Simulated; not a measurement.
# Charge state −1 of Mg_i (8-fold void) in MgS (Fm-3m), part 2 of 2

Wanted: the geometry of Mg_i (8-fold void) at charge −1 in MgS (Fm-3m), and the states that it brings. We take a cell of 54 host atoms with 1 Mg put in.

Plane-wave PAW DFT, PBEsol; relaxation and single points of a defect supercell at fixed charge in a uniform background.

So far: Starting point; Relaxation, PBEsol.

## Step 3: Single point on the relaxed structure

Level of this step: plane-wave PAW DFT, PBEsol; single point of a charged defect supercell on the structure relaxed with PBEsol.

The relaxed structure is kept and the sampling changed to a 2×2×2 shifted mesh. This run also reports how far each state near the gap is spread, and the spin density at the nuclei.

The sampling is now a 2×2×2 shifted mesh.

Contents of qm1_M1.point/input.yaml:

```yaml
crystal:
  checkpoint: "../qm1_M1.relax.run"
  host: checkpoint
total_charge: -1
basis:
  ecutwfc: 420
  xc_grid: 2
hamiltonian:
  xc: pbesol
kpoints:
  mp_grid: { grid: [2, 2, 2], shift: [0.5, 0.5, 0.5] }
magnetization:
  spin_polarized: true
  initial_magnetization: 1
  spin_locking: { lock_magnetization: hard }
scf:
  occupations: { method: fermi_dirac, width: 0.01 }
  max_iter: 100
output:
  forces: true
  eigenvalues: true
  charged_corrections:
    epsilon: 5.53
    static_epsilon: 14.81
    defect_position: [0.25, 0.25, 0.916667]
  eigenstates: { localisation: true }
  populations: true
  efg: {}
checkpoint:
  read: "../qm1_M1.relax.run"
  write: "../qm1_M1.point.run"
  compress: false
  write_wavefunctions: false
  write_every: 100000
```

Run with:

```bash
$ dft run input.yaml --threads 4 --pin off --max-ram 7536MiB --backend cpu --events-out ev --progress --plain --runs-dir out
```

Numbers of over 12 decimals in the logs are rounded to 6 here.

Output:

```text
[...]
crystal.checkpoint: the structure is that of <dir>, a `relax` run, at its step 11: its result, under pbesol at a charge of -1 e; 55 atoms read, 0 with a starting moment; crystal.structure_sha256 for this input is
[...]
Crystal: 55 atoms, lattice volume = 939.229 Å³
Basis set: ecut = 420 eV, 18197 PW (Γ), exchange–correlation on 150×150×150 points (8 copies of the dense FFT grid, shifted against one another)
Bands: 277, of which v1, the nominal top of the filled ones, is band 222 counted from 1 (221 counted from 0)
Symmetry: 1 space group operations
[...]
k-points: 4 of 8 (time reversal used)
[...]
Starting moments: Σ|m| = 1 μB on 55 of 55 sites; this step starts from the density that it was given
[...]
SCF iter  10: F=-77494.901760 eV  HF=-77494.901760 eV  |F-HF|=2.91e-10  |Δ(HF+E_count)|=   9.75e-9  Δρ=2.64e-7 (↑2.64e-7 ↓2.22e-7)  dr2=1.86e-9  dr2_m=2.79e-10  M=1.000 μB ∫|m|=1.026 μB  ethr=7.90e-12  ⟨swp⟩=3.2  Hψ=5572  notcnv=0
SCF 1 converged in 10 iterations: F = -77494.901760 eV  dr2 = 1.86e-9
[...]
SCF converged after 10 iterations
Stability checked in part: among states of this total moment the steps that led to this state did not find it unstable. No probe was made; neither looks for a lower state of another moment (fixed_total_moment; see scf.lower_state_search)
Magnetization: 1.0000 μB (222.0000 up, 221.0000 down)
Absolute magnetization: 1.0265 μB (∫|ρ↑−ρ↓|, with the PAW one-centre terms)
[...]
Per-site moments (μB) at R_I (Å): [(0.0093354, 1.059971), (0.012351, 0.963856), (0.012455, 1.025414), [... 52 left out ...]
Free energy (F): -77494.901760 eV
[...]
Internal energy: -77494.898050 eV  (E = F + TS)
E sigma→0 (E₀):  -77494.899905 eV
Entropy (-TS):   -0.003709 eV (-0.067 meV/atom)
Fermi energy:    10.035334 (↑ 10.041520, ↓ 9.969186) eV
[...]
--- Forces (eV/Å), atoms counted from 1 ---
  atom   1  Mg     0.01103725    -0.00195545    -0.10433422
  atom   2  S     -0.09133795    -0.22734366     0.12903990
  [... 3 atoms left out ...]
  atom   6  S      0.15100153     0.06588361     0.07572803
  atom   7  Mg     0.02538780    -0.01643963    -0.02019639
  [... 1 atom left out ...]
  atom   9  Mg     0.12546674    -0.01468557     0.00212902
  [... 2 atoms left out ...]
  atom  12  S     -0.10572664     0.13665268    -0.22233510
  [... 6 atoms left out ...]
  atom  19  Mg    -0.07776026     0.08202407    -0.06316050
  [... 4 atoms left out ...]
  atom  24  S      0.07637453    -0.07528163    -0.06200916
  atom  25  Mg     0.05429732     0.06990089     0.06965487
  [... 3 atoms left out ...]
  atom  29  Mg    -0.08032913    -0.06216912     0.07975107
  [... 25 atoms left out ...]
  atom  55  Mg     0.00184565     0.00501407    -0.01103152
  max |Σ_I F_I| component: 3.98e-6 eV/Å
--- PAW observables at the nuclei: V_zz in 10²¹ V/m², potentials from the cell's mean, atoms counted from 1 ---
  [... 2 lines on atoms farther from the defect left out ...]
  atom   2  S  V_zz =    +1.569028   η = 0.5450   by run symmetry: allowed
            electrostatic potential = -1633.475402 V   contact ρ = 19698.222373 e/Å³   contact ρ_s (e/Å³): all electrons +0.420474, valence +0.418304
  [... 6 lines on atoms farther from the defect left out ...]
  atom   6  S  V_zz =    +1.506243   η = 0.4643   by run symmetry: allowed
[...]
atom   7  Mg V_zz =    +0.226780   η = 0.0973   by run symmetry: allowed
[...]
atom   9  Mg V_zz =    -0.233946   η = 0.1198   by run symmetry: allowed
[...]
atom  12  S  V_zz =    +1.596762   η = 0.5150   by run symmetry: allowed
[...]
atom  19  Mg V_zz =    +0.353255   η = 0.0272   by run symmetry: allowed
[...]
atom  24  S  V_zz =    +1.566753   η = 0.4795   by run symmetry: allowed
[...]
atom  25  Mg V_zz =    +0.180624   η = 0.2533   by run symmetry: allowed
[...]
atom  29  Mg V_zz =    +0.352269   η = 0.0325   by run symmetry: allowed
[...]
atom  55  Mg V_zz =    +0.151007   η = 0.1579   by run symmetry: allowed
[...]
--- Charged-cell corrections in eV (Makov–Payne, q = -1.000 e, ε = 5.530 of the electrons, 14.810 with the ions) ---
[...]
E_corr1          = +0.383983  (monopole, q²α_M/2εL)
  F Makov-Payne    = n/a  (the rows are of the electrons' constant alone; dft place-levels tells what screens the charge)
[...]
--- Band table (eV; the first three rows and the last of 8) ---
[...]
[... further k-points left out ...]
--- Löwdin populations: 55 sites ---
  site symbol       q [e]    m [muB]
     0     Mg      8.6204     0.0183
     1      S      7.2215     0.0028
  [... 3 atoms left out ...]
     5      S      7.2281     0.0011
     6     Mg      8.8180     0.0454
  [... 1 atom left out ...]
     8     Mg      8.6140     0.0101
  [... 2 atoms left out ...]
    11      S      7.2208     0.0026
  [... 6 atoms left out ...]
    18     Mg      8.6878     0.0497
  [... 4 atoms left out ...]
    23      S      7.2301     0.0005
    24     Mg      8.7997     0.1729
  [... 3 atoms left out ...]
    28     Mg      8.6947     0.0556
  [... 25 atoms left out ...]
    54     Mg      8.6580     0.0183
  spilling = 0.010874 (of n_electrons = 443.000000)
```

Run time: 3.5 min. Hardware: 4 threads of Arm Neoverse V1, shared host; peak memory 5 GiB; 13 min of CPU time.

In the SCF lines HF is the Harris–Foulkes energy and dr2 the Hartree energy of the density residual, in eV; the loop may stop once dr2 is under the threshold and the program's other checks hold. Hψ counts applications of the Hamiltonian.

Under PBEsol at a 2×2×2 shifted mesh the largest force component on this structure is 0.23 eV/Å, so it isn't at rest in these settings.

States next to the filling edge at the first k-point, on the run's own zero (eigenstates.tsv). The participation number counts the atoms that a state is spread over, of 55; bands count from 0.

| spin | band | energy (eV) | occupation | participation | largest share on | share |
| --- | --- | --- | --- | --- | --- | --- |
| down | 215 | 6.152 | 1.00 | 27.7 | S40 | 0.06 |
| down | 216 | 6.257 | 1.00 | 32.6 | S32 | 0.05 |
| down | 217 | 6.260 | 1.00 | 31.8 | S16 | 0.05 |
| down | 218 | 6.528 | 1.00 | 32.8 | S16 | 0.05 |
| down | 219 | 6.528 | 1.00 | 33.4 | S16 | 0.04 |
| down | 220 | 9.914 | 1.00 | 15.7 | Mg7 | 0.20 |
| down | 221 | 10.029 | 0.00 | 28.3 | Mg29 | 0.10 |
| down | 222 | 10.033 | 0.00 | 23.6 | Mg25 | 0.14 |
| down | 223 | 10.367 | 0.00 | 40.8 | Mg41 | 0.05 |
| down | 224 | 10.410 | 0.00 | 40.3 | Mg39 | 0.04 |
| down | 225 | 10.416 | 0.00 | 41.7 | Mg51 | 0.06 |
| up | 217 | 6.251 | 1.00 | 31.8 | S16 | 0.05 |
| up | 218 | 6.520 | 1.00 | 32.5 | S16 | 0.05 |
| up | 219 | 6.521 | 1.00 | 33.5 | S16 | 0.04 |
| up | 220 | 9.740 | 1.00 | 12.9 | Mg25 | 0.22 |
| up | 221 | 9.835 | 1.00 | 17.2 | Mg7 | 0.18 |
| up | 222 | 9.944 | 1.00 | 24.7 | Mg19 | 0.10 |
| up | 223 | 10.309 | 0.00 | 42.8 | Mg51 | 0.05 |
| up | 224 | 10.362 | 0.00 | 39.4 | Mg33 | 0.06 |
| up | 225 | 10.377 | 0.00 | 38.8 | Mg17 | 0.04 |
| up | 226 | 10.551 | 0.00 | 47.6 | Mg5 | 0.04 |
| up | 227 | 10.816 | 0.00 | 41.2 | Mg31 | 0.05 |

Valence electrons by atom (Löwdin), nearest atoms first, with the excess over far atoms of the same element, which can also hold differences between inequivalent host sites (the log counts sites from 0):

| atom | distance from the centre (Å) | electrons | excess |
| --- | --- | --- | --- |
| Mg55 | 0.16 | 8.658 | 0.053 |
| S24 | 2.29 | 7.230 | -0.055 |
| S6 | 2.29 | 7.228 | -0.057 |
| S2 | 2.41 | 7.221 | -0.063 |
| S12 | 2.43 | 7.221 | -0.064 |
| Mg19 | 2.59 | 8.688 | 0.083 |
| Mg29 | 2.60 | 8.695 | 0.089 |
| Mg25 | 2.72 | 8.800 | 0.194 |

The largest moments in the atoms' spheres: Mg25 0.07, Mg55 0.03, Mg29 0.02, Mg19 0.02, Mg7 0.02, Mg3 0.01 μB.

Isotropic hyperfine couplings from the contact spin densities (Fermi contact term with core polarisation, no dipolar part), the largest:

| atom | isotope | distance from the centre (Å) | contact spin density (e/Å³) | A (MHz) |
| --- | --- | --- | --- | --- |
| Mg25 | 25Mg | 2.72 | 2.87 | -116.4 |
| Mg29 | 25Mg | 2.60 | 1.00 | -40.6 |
| Mg19 | 25Mg | 2.59 | 0.896 | -36.4 |
| Mg7 | 25Mg | 2.73 | 0.709 | -28.8 |
| S2 | 33S | 2.41 | 0.420 | 21.4 |
| S12 | 33S | 2.43 | 0.415 | 21.1 |
| S6 | 33S | 2.29 | 0.411 | 20.9 |
| Mg17 | 25Mg | 4.32 | 0.481 | -19.5 |
| Mg3 | 25Mg | 4.32 | 0.481 | -19.5 |
| Mg41 | 25Mg | 4.30 | 0.388 | -15.7 |

From the caveats of place-levels on the PBEsol run of this state at a 2×2×2 shifted mesh, each cut to its opening words:

- charge −1 (1 μB): how wide its charge is, is not read beside other atoms or cores, and a band state would take no correction
- charge −1 (1 μB): a band-filling correction moves a carrier to the host's band edge, which changes its energy by -0.520 eV
- charge −1 (1 μB): the host's ions (past the first shell or, of a walk that freed a part, those that it held) aren't shown at rest: they stand up to 0.087 Å off their sites, 2.11 [...]
- charge −1 (1 μB): its displacements don't fall off away from the defect: farther atoms stand 0.031 Å off the host's places
- charge −1 (1 μB): its moments are held at its close (magnetization.spin_locking), by a field of 0.006 eV a Bohr magneton, and its energy and levels are of the state that this [...]

## Step 4: Outcome

* charge: −1
* total moment: 1.00 μB, locked in the input
* energy gained in the first finished relaxation of this state as set up: 3.50 eV, from the start as set up
* largest displacement from the places given at the start: 0.49 Å
* neighbours of Mg55: S 2.33, S 2.34, S 2.38, S 2.39, Mg 2.63, Mg 2.63, Mg 2.69 Å
* states at the filling edge: filled in part

In words: At charge −1 the cell relaxes by 3.50 eV from its start (a figure that depends in part on that start) in its first finished relaxation; after the last one (PBEsol) atoms stand up to 0.49 Å from the places given at the start. place-levels (PBEsol) holds charge −1 at 1 μB, and puts (0/−1) at 2.73 eV (with band filling) (no change of the lowest state) above the valence top, with a gap of 2.73 eV. The energy fell by 3.501 eV from the randomly displaced start; against the sites as typed, Mg7 ends farthest off, by 0.49 Å, once the mean shift is taken out. Against a neutral run at the same places, place-levels reads the difference in charge as wide (2.15 Å where it is widest against the cell, wide from 1.55 Å); the carrier so read can be that of either run. Under PBEsol at a 2×2×2 shifted mesh, some levels at the filling edge are filled in part, under a smearing of 0.01 eV. Under PBEsol at a 2×2×2 shifted mesh, the place-levels run that reads this state adds a band-filling term of -0.52 eV, which it does where it finds carriers beyond a band edge of the host. Under PBEsol the spin or a carrier reads as spread out; as far as it is, those hyperfine couplings shrink as the cell grows and aren't those of a centre alone. What this leaves open: PBEsol makes the gap too small and tends to spread out bound carriers; force components of up to 0.23 eV/Å remain in a run at the final settings.

[Logs are printed without paths, hosts, clocks, repeated set-up lines and the standing remarks that a program may print on its own settings, such as how far it seeks lower states.]

[Hosts, paths, dates, database ids (printed as entryN), source tags and the programs' standing remarks are cut or masked in the printed files.]

[A defect's name tells the site on which it was built; relaxed atoms can leave that site.]

[For some hosts the program warned that the k-mesh of the response run may be too coarse for force constants and the static dielectric constant; such warnings are not shown here.]
